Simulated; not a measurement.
**AlN (P6_3mc): V_N-Sr_Al, q = −1**

One charge state (−1) of a complex in AlN (P6_3mc), run in a cell of 72 host atoms with 1 site emptied and Sr put on another atom's site.

Calculated with an electronic-structure code; plane-wave PAW DFT, r2SCAN; relaxation and single points of a defect supercell at fixed charge in a uniform background.

**1. The structure**

The cell holds 71 atoms: 35 Al, 35 N and 1 Sr. Its edges and angles: a = 9.320 Å, b = 9.320 Å, c = 9.956 Å, α = 90.0°, β = 90.0°, γ = 120.0°. It derives from AlN (space group P6_3mc). Nearest the centre at fractional (0.667, 0.500, 0.470): Sr57 at 0.94 Å, Al33 at 2.37 Å, N63 at 2.37 Å, Al26 at 2.39 Å, N66 at 2.39 Å, N58 at 2.39 Å, Al34 at 2.39 Å, N59 at 2.92 Å. The cell carries charge −1.

Structure file:

```xyz
71
Lattice="9.3196 0.0000 0.0000 -4.6598 8.0710 0.0000 0.0000 0.0000 9.9565" Properties=species:S:1:pos:R:3 pbc="T T T"
Al    1.5533    0.8968    2.4852
Al    0.0000    1.7936    4.9743
N     1.5533    0.8968    4.3848
N     0.0000    1.7936    1.8957
Al    1.5533    0.8968    7.4634
Al    0.0000    1.7936    9.9525
N     1.5533    0.8968    9.3631
N     0.0000    1.7936    6.8739
Al    0.0000    3.5871    2.4852
Al   -1.5533    4.4839    4.9743
N     0.0000    3.5871    4.3848
N    -1.5533    4.4839    1.8957
Al    0.0000    3.5871    7.4634
Al   -1.5533    4.4839    9.9525
N     0.0000    3.5871    9.3631
N    -1.5533    4.4839    6.8739
Al   -1.5533    6.2774    2.4852
Al   -3.1065    7.1742    4.9743
N    -1.5533    6.2774    4.3848
N    -3.1065    7.1742    1.8957
Al   -1.5533    6.2774    7.4634
Al   -3.1065    7.1742    9.9525
N    -1.5533    6.2774    9.3631
N    -3.1065    7.1742    6.8739
Al    4.6598    0.8968    2.4852
Al    3.1065    1.7936    4.9743
N     4.6598    0.8968    4.3848
N     3.1065    1.7936    1.8957
Al    4.6598    0.8968    7.4634
Al    3.1065    1.7936    9.9525
N     4.6598    0.8968    9.3631
N     3.1065    1.7936    6.8739
Al    3.1065    3.5871    2.4852
Al    1.5533    4.4839    4.9743
N     1.5533    4.4839    1.8957
Al    3.1065    3.5871    7.4634
Al    1.5533    4.4839    9.9525
N     3.1065    3.5871    9.3631
N     1.5533    4.4839    6.8739
Al    1.5533    6.2774    2.4852
Al    0.0000    7.1742    4.9743
N     1.5533    6.2774    4.3848
N     0.0000    7.1742    1.8957
Al    1.5533    6.2774    7.4634
Al    0.0000    7.1742    9.9525
N     1.5533    6.2774    9.3631
N     0.0000    7.1742    6.8739
Al    7.7663    0.8968    2.4852
Al    6.2130    1.7936    4.9743
N     7.7663    0.8968    4.3848
N     6.2130    1.7936    1.8957
Al    7.7663    0.8968    7.4634
Al    6.2130    1.7936    9.9525
N     7.7663    0.8968    9.3631
N     6.2130    1.7936    6.8739
Al    6.2130    3.5871    2.4852
Sr    4.6598    4.4839    4.9743
N     6.2130    3.5871    4.3848
N     4.6598    4.4839    1.8957
Al    6.2130    3.5871    7.4634
Al    4.6598    4.4839    9.9525
N     6.2130    3.5871    9.3631
N     4.6598    4.4839    6.8739
Al    4.6598    6.2774    2.4852
Al    3.1065    7.1742    4.9743
N     4.6598    6.2774    4.3848
N     3.1065    7.1742    1.8957
Al    4.6598    6.2774    7.4634
Al    3.1065    7.1742    9.9525
N     4.6598    6.2774    9.3631
N     3.1065    7.1742    6.8739
```

Screening for the image-charge correction: ε∞ = (4.49, 4.49, 4.72), ε0 = (8.15, 8.15, 9.65), computed on the host (DFPT, PBEsol, on the r2SCAN cell), and a cell off the functional's own equilibrium shifts the ionic part.

The cell's shortest repeat is 9.3 Å.

The run is spin-polarised, with the moment locked to 1 μB.

**2. Relaxing the atoms, r2SCAN**

Random displacements of about 0.05 Å break the site symmetry at the start, so that the relaxation can reach a distorted minimum if there is one. Forces are taken at one point at (¼, ¼, ¼). The cell holds 1 electron more than the neutral one, with a uniform background that keeps it neutral on the whole. The electron count is odd, so at least one spin is unpaired; this run locks the moment at 1 μB.

Input file qm1_M1.relax/input.yaml:

```yaml
crystal:
  lattice:
    - [9.31956554, 9.0e-08, 0.0]
    - [-4.65978284, 8.07098046, 0.0]
    - [0.0, 0.0, 9.95647772]
  atoms:
    - { symbol: Al, position: [0.22222222, 0.11111111, 0.24960167] }
    - { symbol: Al, position: [0.11111111, 0.22222222, 0.49960167] }
    - { symbol: "N", position: [0.22222222, 0.11111111, 0.44039833] }
    - { symbol: "N", position: [0.11111111, 0.22222222, 0.19039833] }
    - { symbol: Al, position: [0.22222222, 0.11111111, 0.74960167] }
    - { symbol: Al, position: [0.11111111, 0.22222222, 0.99960167] }
    - { symbol: "N", position: [0.22222222, 0.11111111, 0.94039833] }
    - { symbol: "N", position: [0.11111111, 0.22222222, 0.69039833] }
    - { symbol: Al, position: [0.22222222, 0.44444444, 0.24960167] }
    - { symbol: Al, position: [0.11111111, 0.55555556, 0.49960167] }
    - { symbol: "N", position: [0.22222222, 0.44444444, 0.44039833] }
    - { symbol: "N", position: [0.11111111, 0.55555556, 0.19039833] }
    - { symbol: Al, position: [0.22222222, 0.44444444, 0.74960167] }
    - { symbol: Al, position: [0.11111111, 0.55555556, 0.99960167] }
    - { symbol: "N", position: [0.22222222, 0.44444444, 0.94039833] }
    - { symbol: "N", position: [0.11111111, 0.55555556, 0.69039833] }
    - { symbol: Al, position: [0.22222222, 0.77777778, 0.24960167] }
    - { symbol: Al, position: [0.11111111, 0.88888889, 0.49960167] }
    - { symbol: "N", position: [0.22222222, 0.77777778, 0.44039833] }
    - { symbol: "N", position: [0.11111111, 0.88888889, 0.19039833] }
    - { symbol: Al, position: [0.22222222, 0.77777778, 0.74960167] }
    - { symbol: Al, position: [0.11111111, 0.88888889, 0.99960167] }
    - { symbol: "N", position: [0.22222222, 0.77777778, 0.94039833] }
    - { symbol: "N", position: [0.11111111, 0.88888889, 0.69039833] }
    - { symbol: Al, position: [0.55555556, 0.11111111, 0.24960167] }
    - { symbol: Al, position: [0.44444444, 0.22222222, 0.49960167] }
    - { symbol: "N", position: [0.55555556, 0.11111111, 0.44039833] }
    - { symbol: "N", position: [0.44444444, 0.22222222, 0.19039833] }
    - { symbol: Al, position: [0.55555556, 0.11111111, 0.74960167] }
    - { symbol: Al, position: [0.44444444, 0.22222222, 0.99960167] }
    - { symbol: "N", position: [0.55555556, 0.11111111, 0.94039833] }
    - { symbol: "N", position: [0.44444444, 0.22222222, 0.69039833] }
    - { symbol: Al, position: [0.55555556, 0.44444444, 0.24960167] }
    - { symbol: Al, position: [0.44444444, 0.55555556, 0.49960167] }
    - { symbol: "N", position: [0.44444444, 0.55555556, 0.19039833] }
    - { symbol: Al, position: [0.55555556, 0.44444444, 0.74960167] }
    - { symbol: Al, position: [0.44444444, 0.55555556, 0.99960167] }
    - { symbol: "N", position: [0.55555556, 0.44444444, 0.94039833] }
    - { symbol: "N", position: [0.44444444, 0.55555556, 0.69039833] }
    - { symbol: Al, position: [0.55555556, 0.77777778, 0.24960167] }
    - { symbol: Al, position: [0.44444444, 0.88888889, 0.49960167] }
    - { symbol: "N", position: [0.55555556, 0.77777778, 0.44039833] }
    - { symbol: "N", position: [0.44444444, 0.88888889, 0.19039833] }
    - { symbol: Al, position: [0.55555556, 0.77777778, 0.74960167] }
    - { symbol: Al, position: [0.44444444, 0.88888889, 0.99960167] }
    - { symbol: "N", position: [0.55555556, 0.77777778, 0.94039833] }
    - { symbol: "N", position: [0.44444444, 0.88888889, 0.69039833] }
    - { symbol: Al, position: [0.88888889, 0.11111111, 0.24960167] }
    - { symbol: Al, position: [0.77777778, 0.22222222, 0.49960167] }
    - { symbol: "N", position: [0.88888889, 0.11111111, 0.44039833] }
    - { symbol: "N", position: [0.77777778, 0.22222222, 0.19039833] }
    - { symbol: Al, position: [0.88888889, 0.11111111, 0.74960167] }
    - { symbol: Al, position: [0.77777778, 0.22222222, 0.99960167] }
    - { symbol: "N", position: [0.88888889, 0.11111111, 0.94039833] }
    - { symbol: "N", position: [0.77777778, 0.22222222, 0.69039833] }
    - { symbol: Al, position: [0.88888889, 0.44444444, 0.24960167] }
    - { symbol: Sr, position: [0.77777778, 0.55555556, 0.49960167] }
    - { symbol: "N", position: [0.88888889, 0.44444444, 0.44039833] }
    - { symbol: "N", position: [0.77777778, 0.55555556, 0.19039833] }
    - { symbol: Al, position: [0.88888889, 0.44444444, 0.74960167] }
    - { symbol: Al, position: [0.77777778, 0.55555556, 0.99960167] }
    - { symbol: "N", position: [0.88888889, 0.44444444, 0.94039833] }
    - { symbol: "N", position: [0.77777778, 0.55555556, 0.69039833] }
    - { symbol: Al, position: [0.88888889, 0.77777778, 0.24960167] }
    - { symbol: Al, position: [0.77777778, 0.88888889, 0.49960167] }
    - { symbol: "N", position: [0.88888889, 0.77777778, 0.44039833] }
    - { symbol: "N", position: [0.77777778, 0.88888889, 0.19039833] }
    - { symbol: Al, position: [0.88888889, 0.77777778, 0.74960167] }
    - { symbol: Al, position: [0.77777778, 0.88888889, 0.99960167] }
    - { symbol: "N", position: [0.88888889, 0.77777778, 0.94039833] }
    - { symbol: "N", position: [0.77777778, 0.88888889, 0.69039833] }
  host:
    repeats: [3, 3, 2]
    atoms:
      - { symbol: Al, position: [0.66666667, 0.33333333, 0.49920333] }
      - { symbol: Al, position: [0.33333333, 0.66666667, 0.99920333] }
      - { symbol: "N", position: [0.66666667, 0.33333333, 0.88079667] }
      - { symbol: "N", position: [0.33333333, 0.66666667, 0.38079667] }
total_charge: -1
basis:
  ecutwfc: 500
  xc_grid: 2
hamiltonian:
  xc: r2scan
  pseudopotentials: { kind: paw, paw: { folder: soft_1 } }
kpoints:
  mp_grid: { grid: [1, 1, 1], shift: [0.25, 0.25, 0.25] }
magnetization:
  spin_polarized: true
  initial_magnetization: 1
  spin_locking: { lock_magnetization: hard }
scf:
  occupations: { method: fixed }
  max_iter: 60
output:
  forces: true
  charged_corrections:
    epsilon: [4.49, 4.49, 4.72]
    static_epsilon: [8.15, 8.15, 9.65]
    defect_position: [0.666667, 0.5, 0.47]
relax:
  f_tol: 0.02
  max_steps: 80
  random_displacement: { amplitude: 0.05, seed: 8852 }
checkpoint:
  write: "../qm1_M1.relax.run"
  compress: false
  write_wavefunctions: true
  write_every: 100000
```

Run with:

```sh
$ dft run input.yaml --threads 4 --pin off --max-ram 15073MiB --backend cpu --events-out ev --progress --plain --runs-dir out
```

Numbers of over 12 decimals in the logs are rounded to 6 here.

The log of the run:

```text
[... repeated set-up lines and file paths are left out, and long positions are rounded to six places ...]
Warning: This run holds its total moment fixed (magnetization.spin_locking.lock_magnetization: hard) and mixes its density by anderson or broyden (scf.mixing.algorithm, typed or taken by auto). [...]
Engine: dft, aarch64-unknown-linux-gnu
Pseudopotentials: kind: paw
Pseudopotential: Al, paw, valence charge 3, recommended cutoff 500 eV (meta_gga), soft_1/Al.paw
Pseudopotential: N, paw, valence charge 5, recommended cutoff 500 eV (meta_gga), soft_1/N.paw
Pseudopotential: Sr, paw, valence charge 10, recommended cutoff 500 eV (meta_gga), soft_1/Sr.paw
Functional definition: r2SCAN
  parameter k0 = 0.174
  parameter k1 = 0.065
  parameter a1 = 4.9479
  exchange = r2scan_x(k0 = k0, k1 = k1, a1 = a1)
  correlation = r2scan_c
Crystal: 71 atoms, lattice volume = 748.907 Å³
Basis set: ecut = 500 eV, 18913 PW (Γ), exchange–correlation on 144×144×150 points (8 copies of the dense FFT grid, shifted against one another)
Bands: 217, of which v1, the nominal top of the filled ones, is band 146 counted from 1 (145 counted from 0)
Symmetry: 1 space group operations
k-points: 1
Non-local potential: Al, projectors of the file, l = 0: 2, l = 1: 2, l = 2: 1
Non-local potential: N, projectors of the file, l = 0: 2, l = 1: 2, l = 2: 1
Non-local potential: Sr, projectors of the file, l = 0: 3, l = 1: 2, l = 2: 2
PAW form: soft (Blöchl's): semilocal exchange-correlation on the pseudo side does not see the compensation charge
PAW frozen core: Al, regenerated for the run's functional (the file was generated under x = pbe(κ = 0.804, μ = 0.219515), c = pbe(β = 0.066725))
PAW frozen core: N, regenerated for the run's functional (the file was generated under x = pbe(κ = 0.804, μ = 0.219515), c = pbe(β = 0.066725))
PAW frozen core: Sr, regenerated for the run's functional (the file was generated under x = pbe(κ = 0.804, μ = 0.219515), c = pbe(β = 0.066725))
PAW one-centre angular grid: Al, 302 points (default); XC on 160 Gauss nodes
PAW one-centre angular grid: N, 302 points (default); XC on 160 Gauss nodes
PAW one-centre angular grid: Sr, 302 points (default); XC on 160 Gauss nodes
Initial density: superposition of atomic densities (chi_scale 0.1, normalization cell, long waves kept (reshape's long-wave potential 0.39 eV rms))
Starting moments: Σ|m| = 1 μB on 71 of 71 sites
Initial wavefunctions: pseudopotential atomic-orbital guess
Functional: x = r2scan, c = r2scan; τ floored in thin density (d = 2e-4 eV/Å³)
SCF iter   1: F=—  HF=-36070.896832 eV  |F-HF|=—  |Δ(HF+E_count)|=         —  Δρ=6.48e-2 (↑6.46e-2 ↓6.48e-2)  dr2=1.76e2  dr2_τ=4.75e0  dr2_m=6.09e-2  M=1.000 μB ∫|m|=1.009 μB  β_m=1.20  ethr=3.10e-3  ⟨swp⟩=6.0  Hψ=1708  notcnv=0  defer=138
preconditioner: auto → Resta (q_TF=auto, 2.331 Å⁻¹)  ε∞=3.4  [insulator: Δε(μ)=0.159 eV  Ē_g=14.876 eV  n_scr=156 (ndim 8)  ℏωp=22.8 eV  f_vac=0.000  ε∞_Penn≈3.4]
spin=Collinear: Resta preconditioning applied to the charge; magnetization (m = ρ↑ − ρ↓) channel mixes plain (no charge-response kernel on spin).
SCF iter   2: F=—  HF=-36037.251465 eV  |F-HF|=—  |Δ(HF+E_count)|=    3.36e1  Δρ=3.46e-2 (↑3.45e-2 ↓3.46e-2)  dr2=5.42e1  dr2_τ=3.34e-1  dr2_m=5.72e-3  M=1.000 μB ∫|m|=1.153 μB  β_m=1.20  ethr=3.10e-3  ⟨swp⟩=4.0  Hψ=764  notcnv=0  defer=137  κ⁻¹=1.0e0(r=1)
SCF iter   3: F=—  HF=-36030.190452 eV  |F-HF|=—  |Δ(HF+E_count)|=    7.06e0  Δρ=1.74e-2 (↑1.74e-2 ↓1.73e-2)  dr2=6.71e0  dr2_τ=6.15e-2  dr2_m=3.37e-3  M=1.000 μB ∫|m|=1.267 μB  β_m=1.20  ethr=3.10e-3  ⟨swp⟩=3.5  Hψ=912  notcnv=0  defer=139  κ⁻¹=6.8e-2(r=2)
SCF iter   4: F=—  HF=-36030.530962 eV  |F-HF|=—  |Δ(HF+E_count)|=   3.41e-1  Δρ=1.14e-2 (↑1.14e-2 ↓1.13e-2)  dr2=2.17e0  dr2_τ=2.83e-2  dr2_m=8.38e-4  M=1.000 μB ∫|m|=1.225 μB  β_m=1.20  ethr=2.30e-3  ⟨swp⟩=2.5  Hψ=465  notcnv=0  defer=137  κ⁻¹=8.6e-3(r=3)
SCF iter   5: F=—  HF=-36030.611389 eV  |F-HF|=—  |Δ(HF+E_count)|=   8.04e-2  Δρ=2.45e-3 (↑2.35e-3 ↓2.45e-3)  dr2=1.60e-1  dr2_τ=1.59e-3  dr2_m=6.88e-4  M=1.000 μB ∫|m|=1.185 μB  β_m=1.20  ethr=7.47e-4  ⟨swp⟩=3.5  Hψ=529  notcnv=0  defer=138  κ⁻¹=4.2e-4(r=4)
SCF iter   6: F=—  HF=-36030.631310 eV  |F-HF|=—  |Δ(HF+E_count)|=   1.99e-2  Δρ=9.24e-4 (↑9.24e-4 ↓8.39e-4)  dr2=2.38e-2  dr2_τ=3.41e-4  dr2_m=3.99e-4  M=1.000 μB ∫|m|=1.171 μB  β_m=1.20  ethr=5.51e-5  ⟨swp⟩=2.5  Hψ=608  notcnv=0  defer=138  κ⁻¹=1.7e-4(r=5)
SCF iter   7: F=—  HF=-36030.633286 eV  |F-HF|=—  |Δ(HF+E_count)|=   1.98e-3  Δρ=4.05e-4 (↑3.96e-4 ↓4.05e-4)  dr2=2.87e-3  dr2_τ=3.97e-5  dr2_m=3.47e-5  M=1.000 μB ∫|m|=1.167 μB  β_m=1.20  ethr=8.18e-6  ⟨swp⟩=3.0  Hψ=599  notcnv=0  defer=139  κ⁻¹=2.6e-5(r=6)
SCF iter   8: F=—  HF=-36030.633567 eV  |F-HF|=—  |Δ(HF+E_count)|=   2.82e-4  Δρ=2.38e-4 (↑2.36e-4 ↓2.38e-4)  dr2=9.60e-4  dr2_τ=1.42e-5  dr2_m=6.90e-6  M=1.000 μB ∫|m|=1.166 μB  β_m=1.20  ethr=9.87e-7  ⟨swp⟩=2.0  Hψ=637  notcnv=0  defer=139  κ⁻¹=6.3e-6(r=7)
SCF iter   9: F=—  HF=-36030.633851 eV  |F-HF|=—  |Δ(HF+E_count)|=   2.84e-4  Δρ=9.07e-5 (↑9.07e-5 ↓8.87e-5)  dr2=1.63e-4  dr2_τ=1.98e-6  dr2_m=2.71e-6  M=1.000 μB ∫|m|=1.165 μB  β_m=1.20  ethr=3.30e-7  ⟨swp⟩=2.0  Hψ=521  notcnv=0  defer=139  κ⁻¹=8.7e-7(r=8)
[...]
relax step   7: F+E_penalty+E_count = -36037.28817341 eV  Δ(F+E_penalty+E_count) = -9.439e-4 eV  max|allowed force component| = 3.156e-2 eV/Å  Δτ_max = 0.0075 Å  (8 SCF iters, accepted)
[...]
relax step   8: F+E_penalty+E_count = -36037.28832294 eV  Δ(F+E_penalty+E_count) = -1.495e-4 eV  max|allowed force component| = 7.764e-3 eV/Å  Δτ_max = 0.0026 Å  (7 SCF iters, accepted)
NSCF: frozen V_eff on 1 k-points
the band table was solved once a step of the walk had ended and its energy, with any forces and stress, was formed, with the checks that follow a solve (2431 applications of the Hamiltonian). They found nothing against the state; [...]
iter 1 solved again at ethr=6.33e-12 eV; its pass at ethr=3.10e-3 eV (dr2=1.84e-8 eV) is discarded
SCF iter   1: F=—  HF=-36037.288323 eV  |F-HF|=—  |Δ(HF+E_count)|=         —  Δρ=8.50e-7 (↑8.35e-7 ↓8.50e-7)  dr2=1.84e-8  dr2_τ=1.31e-10  dr2_m=9.45e-11  M=1.000 μB ∫|m|=1.174 μB  β_m=1.20  ethr=6.33e-12  ⟨swp⟩=1.0  Hψ=1208  notcnv=0
SCF iter   2: F=-36037.288323 eV  HF=-36037.288323 eV  |F-HF|=3.03e-9  |Δ(HF+E_count)|=   3.68e-9  Δρ=6.32e-7 (↑6.17e-7 ↓6.32e-7)  dr2=9.90e-9  dr2_τ=7.05e-11  dr2_m=1.44e-11  M=1.000 μB ∫|m|=1.174 μB  ethr=6.32e-12  ⟨swp⟩=3.0  Hψ=736  notcnv=0
SCF 9 converged in 2 iterations: F = -36037.288323 eV  dr2 = 9.90e-9
NSCF: frozen V_eff on 1 k-points
the band table was solved once a step of the walk had ended and its energy, with any forces and stress, was formed, with the checks that follow a solve (1567 applications of the Hamiltonian). They found nothing against the state; [...]
SCF converged after 2 iterations
Stability not checked: this state was not tested for a lower state beside it, because the mixer in use, unlike msr1, does not test its closes by its own steps (another_mixer; see scf.mixing.algorithm and scf.lower_state_search)
Magnetization: 1.0000 μB (146.0000 up, 145.0000 down)
Absolute magnetization: 1.1794 μB (∫|ρ↑−ρ↓|, with the PAW one-centre terms)
Spin contamination: 0.0149 ħ² per cell (⟨S²⟩ above its minimum at these occupations)
Per-site moments (μB) at R_I (Å): [(0.000166811, 0.777424), (0.00016869, 0.775387), (0.00193291, 0.760424), [... 68 left out ...]
Free energy (F): -36037.288323 eV
Harris-Foulkes:  -36037.288323 eV  (|F-HF|=3.03e-9)
Internal energy: -36037.288323 eV  (E = F + TS)
E sigma→0 (E₀):  -36037.288323 eV
Fermi energy:    10.459520 (↑ 10.459520, ↓ 8.445621) eV
--- Per-component energies (eV) ---
  E_band       = 374.651031
  E_kinetic    = 5792.678160
  E_local      = -8031.476741  (includes V_loc(G=0)·N_el)
  E_nonlocal   = 1766.265116
  E_hartree    = 2922.679845
  E_xc         = -3551.987963
  E_vxc        = -4319.754788  (∫ρ·V_xc dr)
  E_paw        = -23889.613308  (= ΣΔE_a)
  E_vpaw       = -908.373456  (= ΣTr[D̂ρ^β])
  E_aug_tail   = 0.000324  (compensation charges beyond the density's cutoff)
  E_vtau       = 229.952725  (kinetic-family band-sum trace: ∫τ·v_τ [+ j·A + Jᵃ·Aᵃ] dr)
  E_ewald      = -11042.549169
  E_core_change = -3.284588  (= ΣΔE_core)
  E_smearing   = -0.000000  (= −TS)
  E_closure    = -0.000000  (closes the sum)
  E_deformation_potential = -17.483113  (in the stress; not in F)
  Σ components = -36037.288323   (vs F -36037.288323, Δ=0.00e0)
--- Forces (eV/Å), atoms counted from 1 ---
  atom   1  Al    -0.00228432     0.00096598    -0.00021041
  atom   2  Al     0.00061376    -0.00180929     0.00122113
  [... 23 atoms left out ...]
  atom  26  Al     0.00134768     0.00699734    -0.00173304
  [... 6 atoms left out ...]
  atom  33  Al     0.00244150    -0.00446917     0.00094933
  atom  34  Al    -0.00160337    -0.00002636     0.00542751
  [... 1 atom left out ...]
  atom  36  Al     0.00373086     0.00023771    -0.00444674
  [... 20 atoms left out ...]
  atom  57  Sr    -0.00451011     0.00137828     0.00261625
  atom  58  N     -0.00152784    -0.00161811     0.00109108
  atom  59  N      0.00047584     0.00221855    -0.00668842
  [... 3 atoms left out ...]
  atom  63  N      0.00031390     0.00127259     0.00194752
  atom  64  Al     0.00029056    -0.00215846     0.00243911
  [... 1 atom left out ...]
  atom  66  N      0.00018283     0.00190954    -0.00305291
  [... 5 atoms left out ...]
  max |Σ_I F_I| component: 1.85e-2 eV/Å
--- Charged-cell corrections in eV (Makov–Payne, q = -1.000 e, ε = [8.150, 8.150, 9.650]) ---
  F (periodic)     = -36037.288323  (uncorrected; the corrections below are reported, never added to it)
  E_corr1          = +0.262777  (monopole, q²α_M/2ε̄L, of the cell on which ε is isotropic)
  F Makov-Payne    = -36037.025545  (F + E_corr1; no measured alignment; for a localised charge, not one spread in a band: unchecked)
  no potential alignment in this run, which stands beside a crystal: run the host's input off dft write-host-input, and read the two finished runs by dft place-levels (neither reads a slab, a wire or a sheet, whose cell leaves a vacuum)
--- Band table (eV) ---
  k-point 0 ↑: bands = ["-25.3879", "-8.6786", "-8.4598", "-8.4164", [... 209 left out ...] "17.9037", "17.9782", "18.0526", "18.1554"]
  k-point 0 ↓: bands = ["-25.3327", "-8.6704", "-8.4471", "-8.3841", [... 209 left out ...] "17.9251", "18.0013", "18.0934", "18.1935"]
--- Relaxed structure (8 steps of the walk, 7 accepted, 0 SCFs on fresh bases) ---
  F+E_penalty+E_count = -36037.28832294 eV   max|allowed force component| = 7.764e-3 eV/Å
  atoms:
    - { symbol: Al, position: [0.222111, 0.111469, 0.250837] }
    - { symbol: Al, position: [0.109167, 0.220346, 0.497922] }
    [... 23 atoms left out ...]
    - { symbol: Al, position: [0.436127, 0.227667, 0.506952] }
    [... 6 atoms left out ...]
    - { symbol: Al, position: [0.549462, 0.448204, 0.238516] }
    - { symbol: Al, position: [0.440010, 0.538021, 0.496932] }
    [... 1 atom left out ...]
    - { symbol: Al, position: [0.551288, 0.440696, 0.754743] }
    [... 20 atoms left out ...]
    - { symbol: Sr, position: [0.753196, 0.542174, 0.486669] }
    - { symbol: N, position: [0.909191, 0.427987, 0.427347] }
    - { symbol: N, position: [0.780053, 0.556379, 0.190315] }
    [... 3 atoms left out ...]
    - { symbol: N, position: [0.776477, 0.553701, 0.724280] }
    - { symbol: Al, position: [0.892709, 0.784844, 0.244882] }
    [... 1 atom left out ...]
    - { symbol: N, position: [0.908189, 0.814316, 0.427756] }
    [... 5 atoms left out ...]
```

Elapsed: 4 min, on 4 threads of Arm Neoverse V2, shared host; peak memory 2.7 GiB.

[end of part 1 of 2]

[Logs are printed without paths, hosts, clocks, repeated set-up lines and the standing remarks that a program may print on its own settings, such as how far it seeks lower states.]

[Hosts, paths, dates, database ids (printed as entryN), source tags and the programs' standing remarks are cut or masked in the printed files.]

[A defect's name tells the site on which it was built; relaxed atoms can leave that site.]

[For some hosts the program warned that the k-mesh of the response run may be too coarse for force constants and the static dielectric constant; such warnings are not shown here.]
